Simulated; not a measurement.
# Second-order optical response of Sn2SeO (model structure)

How strongly does Sn2SeO (model structure) double the frequency of light? The structure is a model built here, which may or may not match a known phase.

Main program and level: unnamed code; DFT, PBE, plane-wave PAW, default files, scalar-relativistic, independent-particle optical response without local fields.

This is a report of a sequence of runs, with most program output left out.

## (1) The starting structure

The cell holds 4 atoms: 2 Sn, 1 Se and 1 O. Cell: a = 4.327 Å, b = 3.757 Å, c = 29.350 Å, α = 90.0°, β = 90.0°, γ = 90.0°. All S replaced by O in a single layer of Sn2SeS. Vacuum lies along c. The height across the vacuum is the one that the program set for its solve, not the one typed.

## (2) Relaxation

Spectra hang on bond lengths, so the cell is first brought to its minimum.

This step: DFT, PBE, plane-wave PAW, default files, scalar-relativistic, relaxation.

input.yaml reads:

```yaml
crystal:
  lattice:
    - [4.32715422, 0.0, 0.0]
    - [0.0, 3.75668975, 0.0]
    - [0.0, 0.0, 18.98312964]
  atoms:
    - { symbol: Sn, position: [0.0, 0.0, 0.42690976] }
    - { symbol: Sn, position: [0.53604503, 0.5, 0.57309024] }
    - { symbol: Se, position: [0.39821977, 0.5, 0.44060383] }
    - { symbol: O, position: [0.89690045, 0.0, 0.55321112] }
  periodic: [true, true, false]
kpoints:
  mp_grid: { grid: [6, 7, 1] }
scf:
  occupations: { method: fermi_dirac, width: 0.05 }
hamiltonian:
  xc: pbe
  pseudopotentials: { kind: paw }
output:
  forces: true
  stress: true
relax:
  f_tol: 0.02
  max_steps: 50
  cell: {}
```

Launch:

```
> dft run input.yaml --threads 4 --pin off --max-ram 8192MiB --backend cpu --events-out ev --progress --plain --runs-dir out
```

Wall time 34 s (4 threads of AMD EPYC 9R45, shared host); peak memory 0.97 GiB.

With the open boundary the program solves in a cell lengthened to 29.3 Å along the normal; volumes below are of that cell.

Step by step:

```
step  energy less that of the first step (eV)  largest force component (eV/Å)  volume (Å³)
   1                                   0.0000                          1.8991       477.11
   2                                  -0.7115                          0.9363       479.62
   3                                  -0.8619                          0.4848       484.63
   4                                  -0.9323                          0.1171       499.21
   5                                  -0.9499                          0.0764       509.26
   6                                  -0.9585                          0.0628       521.66
   7                                  -0.9612                          0.0577       521.50
   8                                  -0.9621                          0.0394       521.36
   9                                  -0.9633                          0.0155       521.38
 10*                                  -0.9826                          0.0148       521.38
  11                                  -0.9860                          0.0410       527.22
  12                                  -0.9864                          0.0258       531.95
  13                                  -0.9848                          0.0488       538.36
  14                                  -0.9860                          0.0133       536.68
 15*                                  -0.9906                          0.0135       536.68
  16                                  -0.9906                          0.0209       538.14
  17                                  -0.9892                          0.0857       542.48
  18                                  -0.9903                          0.0114       540.16
 19*                                  -0.9912                          0.0114       540.16
```

Relaxation steps marked * repeat the geometry before them on a plane-wave basis chosen anew for their cell, so energy and pressure can jump there. Relaxation step 17 was tried and not accepted.

Forces are held to the 2 operations that the run works with; a distortion that breaks them can't arise in this run.

| cell as run | before | after | change |
| --- | --- | --- | --- |
| a (Å) | 4.327 | 4.916 | +13.6 % |
| b (Å) | 3.757 | 3.744 | -0.3 % |

The atoms that moved most (Å, along periodic axes as changes of fractional coordinates times the final cell, across vacuum about the mean position):

```csv
atom,dx,dy,dz,length
Sn2,0.517,0.000,0.044,0.519
O4,-0.283,0.000,-0.273,0.393
Se3,-0.113,0.000,0.153,0.190
Sn1,-0.121,0.000,0.077,0.144
```

The relaxed structure:

```xyz
4
Lattice="4.9162 0.0000 0.0000 0.0000 3.7435 0.0000 0.0000 0.0000 29.3499" Properties=species:S:1:pos:R:3
Sn   -0.1213    0.0000    8.1810
Sn    3.1522    1.8718   10.9228
Se    1.8448    1.8718    8.5165
O     4.1268    0.0000   10.2285
```

The relaxation ends with a largest force component of 0.011 eV/Å.

## (3) Ground state and bands

First the ground state: is it a metal or has it a gap?

This step: DFT, PBE, plane-wave PAW, default files, scalar-relativistic, ground state.

input.yaml reads:

```yaml
crystal:
  lattice:
    - [4.916236559, 0.0, 0.0]
    - [0.0, 3.7435483206, 0.0]
    - [0.0, 0.0, 29.3499260054]
  atoms:
    - { symbol: Sn, position: [-0.0246718622, 0.0, 0.2787389874] }
    - { symbol: Sn, position: [0.6411725396, 0.5, 0.3721581607] }
    - { symbol: Se, position: [0.3752385009, 0.5, 0.2901724973] }
    - { symbol: O, position: [0.8394260716, 0.0, 0.3485025214] }
  periodic: [true, true, false]
kpoints:
  mp_grid: { grid: [6, 7, 1] }
  band_path:
    path:
      - [0.0, 0.0, 0.0]
      - [-0.5, 0.0, 0.0]
      - [-0.5, -0.5, 0.0]
      - [0.0, -0.5, 0.0]
      - [0.0, 0.0, 0.0]
      - [-0.5, -0.5, 0.0]
    npoints: 12
scf:
  occupations: { method: fermi_dirac, width: 0.05 }
  n_extra_bands: 8
hamiltonian:
  xc: pbe
  pseudopotentials: { kind: paw }
output:
  forces: true
  stress: true
  populations: true
  write_bands: true
```

Wall time 5.8 s (4 threads); peak memory 1.3 GiB; 22 s of CPU time.

This step gave:

- free energy: -18085.1941 eV
- Fermi energy: -4.191 eV
- gap by band count: 1.418 eV
- electrons: 50
- symmetry operations: 2
- gap on the path: 1.272 eV
- least direct gap on the path: 1.551 eV

There is a gap, 1.27 eV on the path. The cell is left with forces up to 0.01 eV/Å after its relaxation.

## (4) Spectrum

The spectrum is a sum over vertical transitions between filled and empty bands at the fixed density, so many empty bands are needed.

This step: DFT, PBE, plane-wave PAW, default files, scalar-relativistic, independent-particle optical response without local fields.

input.yaml, the sections that differ from step 3:

```yaml
kpoints:
  mp_grid: { grid: [6, 7, 1] }
scf:
  occupations: { method: fixed }
output:
  optics:
    e_range: [0, 20]
    de: 0.05
    sigma: 0.1
    nscf_kmesh: { grid: [10, 12, 1] }
    bands: { spectra_wanted_up_to: 20 }
# crystal, hamiltonian: as in step 3
```

It took 90 s on 4 threads; peak memory 3.3 GiB.

Read-outs, printed or worked out from the files:

| Item | Value |
| --- | --- |
| static polarisability along x | 4.372 Å |
| onset (0.5 % absorbance, or the direct gap if higher) | 1.587 eV |
| strongest absorbance peak | 3.189 eV |
| peak absorbance | 16.72 % |
| least direct gap on the mesh | 1.551 eV |
| bands summed | 178 |
| spectra valid up to | 27.94 eV |
| program's estimate of the k-sum error in Im epsilon | 0.09 % |
| electrons in the f-sum | 26.50 |

The absorbance of the free sheet has structure finer than the step of the table below, so its rows give means over 0.5 eV, whole bins alone (the curve runs from 0 to 20 eV). Peaks (eV: height): E ∥ x 2.65: 9.45, 3.20: 16.7, 3.85: 16.1, 4.70: 11.7, 5.10: 9.40, 7.30: 6.54; E ∥ y 3.40: 15.4, 5.20: 15.3, 5.80: 14.3, 7.75: 7.15.

Absorbance of the free sheet against photon energy; means over each step:

```csv
photon energy (eV),E ∥ x (%),E ∥ y (%)
1.0,0,0
1.5,0.695,1.18
2.0,3.64,3.39
2.5,7.00,3.89
3.0,11.9,6.96
3.5,13.2,11.1
4.0,14.5,9.96
4.5,9.88,12.7
5.0,8.68,14.3
5.5,6.64,11.9
6.0,6.35,10.8
6.5,4.92,8.07
7.0,5.81,6.13
7.5,5.63,6.63
8.0,4.53,6.64
8.5,4.47,6.08
9.0,5.67,6.23
9.5,5.49,5.57
10.0,5.49,4.39
10.5,5.59,3.84
11.0,4.38,3.49
11.5,4.25,3.42
12.0,3.45,2.99
12.5,2.90,3.11
13.0,2.86,2.77
13.5,2.43,2.24
14.0,2.08,1.99
14.5,2.05,1.94
15.0,1.80,1.85
15.5,1.98,1.72
16.0,2.00,1.74
16.5,1.83,1.58
17.0,1.69,1.52
17.5,1.56,1.50
18.0,1.37,1.30
18.5,1.35,1.15
19.0,1.35,1.08
19.5,1.28,1.09
```

## (5) Second-order susceptibility

The static χ(2) follows from first-order wave functions by the 2n+1 theorem, local fields included.

This step: DFT, PBE, plane-wave PAW, default files, scalar-relativistic, static second-order response by perturbation theory.

Changes to input.yaml since step 4:

```diff
@@ -18,8 +18,3 @@
   pseudopotentials: { kind: paw }
-output:
-  optics:
-    e_range: [0, 20]
-    de: 0.05
-    sigma: 0.1
-    nscf_kmesh: { grid: [10, 12, 1] }
-    bands: { spectra_wanted_up_to: 20 }
+dielectric:
+  raman: true
```

Wall time 5.8 min (4 threads); peak memory 3.6 GiB; 21 min of CPU time.

Read-outs, printed or worked out from the files:

- largest chi(2) component at low energy: 67.06 nm pm/V

Static second-order susceptibility, cell value times cell height. Chi2, by row:

```csv
component,χ(2) (nm·pm/V)
xxx,67.06
xxz,-10.3
xyy,-8.75
xzz,-0.71
yyz,-6.98
zzz,-0.63
```

## (6) Results

```json
{
 "gap on the path": "1.27 eV",
 "least direct gap on the path": "1.55 eV",
 "static polarisability along x": "4.37 Å",
 "onset (0.5 % absorbance, or the direct gap if higher)": "1.59 eV",
 "strongest absorbance peak": "3.19 eV",
 "peak absorbance": "16.7 %",
 "largest chi(2) component at low energy (second-order susceptibility)": "67.1 nm pm/V"
}
```

The largest component at low energy is 67.1 nm pm/V. In the base spectrum excitons and phonon-assisted transitions are missing, and so are local fields; PBE gaps are as a rule too small, which pulls the onset down and the polarisability up. In the base run ε includes the program's bounded estimate of what the bands above those summed add. Spin-orbit coupling is left out although heavy atoms are present. In the base run the cell is 29.3 Å high, and the in-plane polarisability is (ε − 1) times that height over 4π; a run in another cell uses its own height.

[Logs are printed without paths, hosts, clocks, repeated set-up lines and the standing remarks that a program may print on its own settings, such as how far it seeks lower states.]

[Hosts, paths, dates, database ids (printed as entryN), source tags and the programs' standing remarks are cut or masked in the printed files.]
